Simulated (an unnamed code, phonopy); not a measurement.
```
! title: InAs (F-43m): phonons against volume
! method: DFT PBEsol, scalar-relativistic, plane waves, PAW
! program: the unnamed code and phonopy 4.10.0
! settings of one run: cutoff 420 eV, 12×12×12 k-mesh, Methfessel-Paxton occupations, smearing width 0.2 eV, search for lower states off, 4×4×4 q-mesh, PAW set soft 2
! cost: 14 runs, 22 min in all on 8 threads of Arm Neoverse V1, shared host (the runs of this entry)
! notes: The database entry behind the starting cell differs from later determinations by our own check (about 0.4 % short). The program’s warnings: phonon interpolation lacks dipole term, phonon interpolation lacks quadrupole term and unresolved pair at count. The fit leaves out the electrons’ free energy, which adds to C_P and to the expansion of a metal at high temperature. This functional closes the gap of a crystal that is a semiconductor, so the runs use smearing; on a Γ-centred mesh partly filled states at the band edge can then soften the optical modes and make the results hang on the k-mesh, which was not tested here.
! volume expansion coefficient at 300 K: 16.4 1e-6/K
! isothermal bulk modulus at 300 K: 52.87 GPa
! C_P at 300 K: 23.90 J/mol-atom/K
! Grüneisen parameter at 300 K: 0.622
! mean mode Grüneisen parameter at 300 K: 0.597
CELL_PARAMETERS angstrom
0.00000 3.04332 3.04332
3.04332 0.00000 3.04332
3.04332 3.04332 0.00000
ATOMIC_POSITIONS crystal
In 0.00000 0.00000 0.00000
As 0.25000 0.25000 0.25000
```

[Logs are printed without paths, hosts, clocks, repeated set-up lines and the standing remarks that a program may print on its own settings, such as how far it seeks lower states.]

[Hosts, paths, dates, database ids (printed as entryN), source tags and the programs' standing remarks are cut or masked in the printed files.]

[A step with changed settings may run another functional than the one named; its input shows which.]
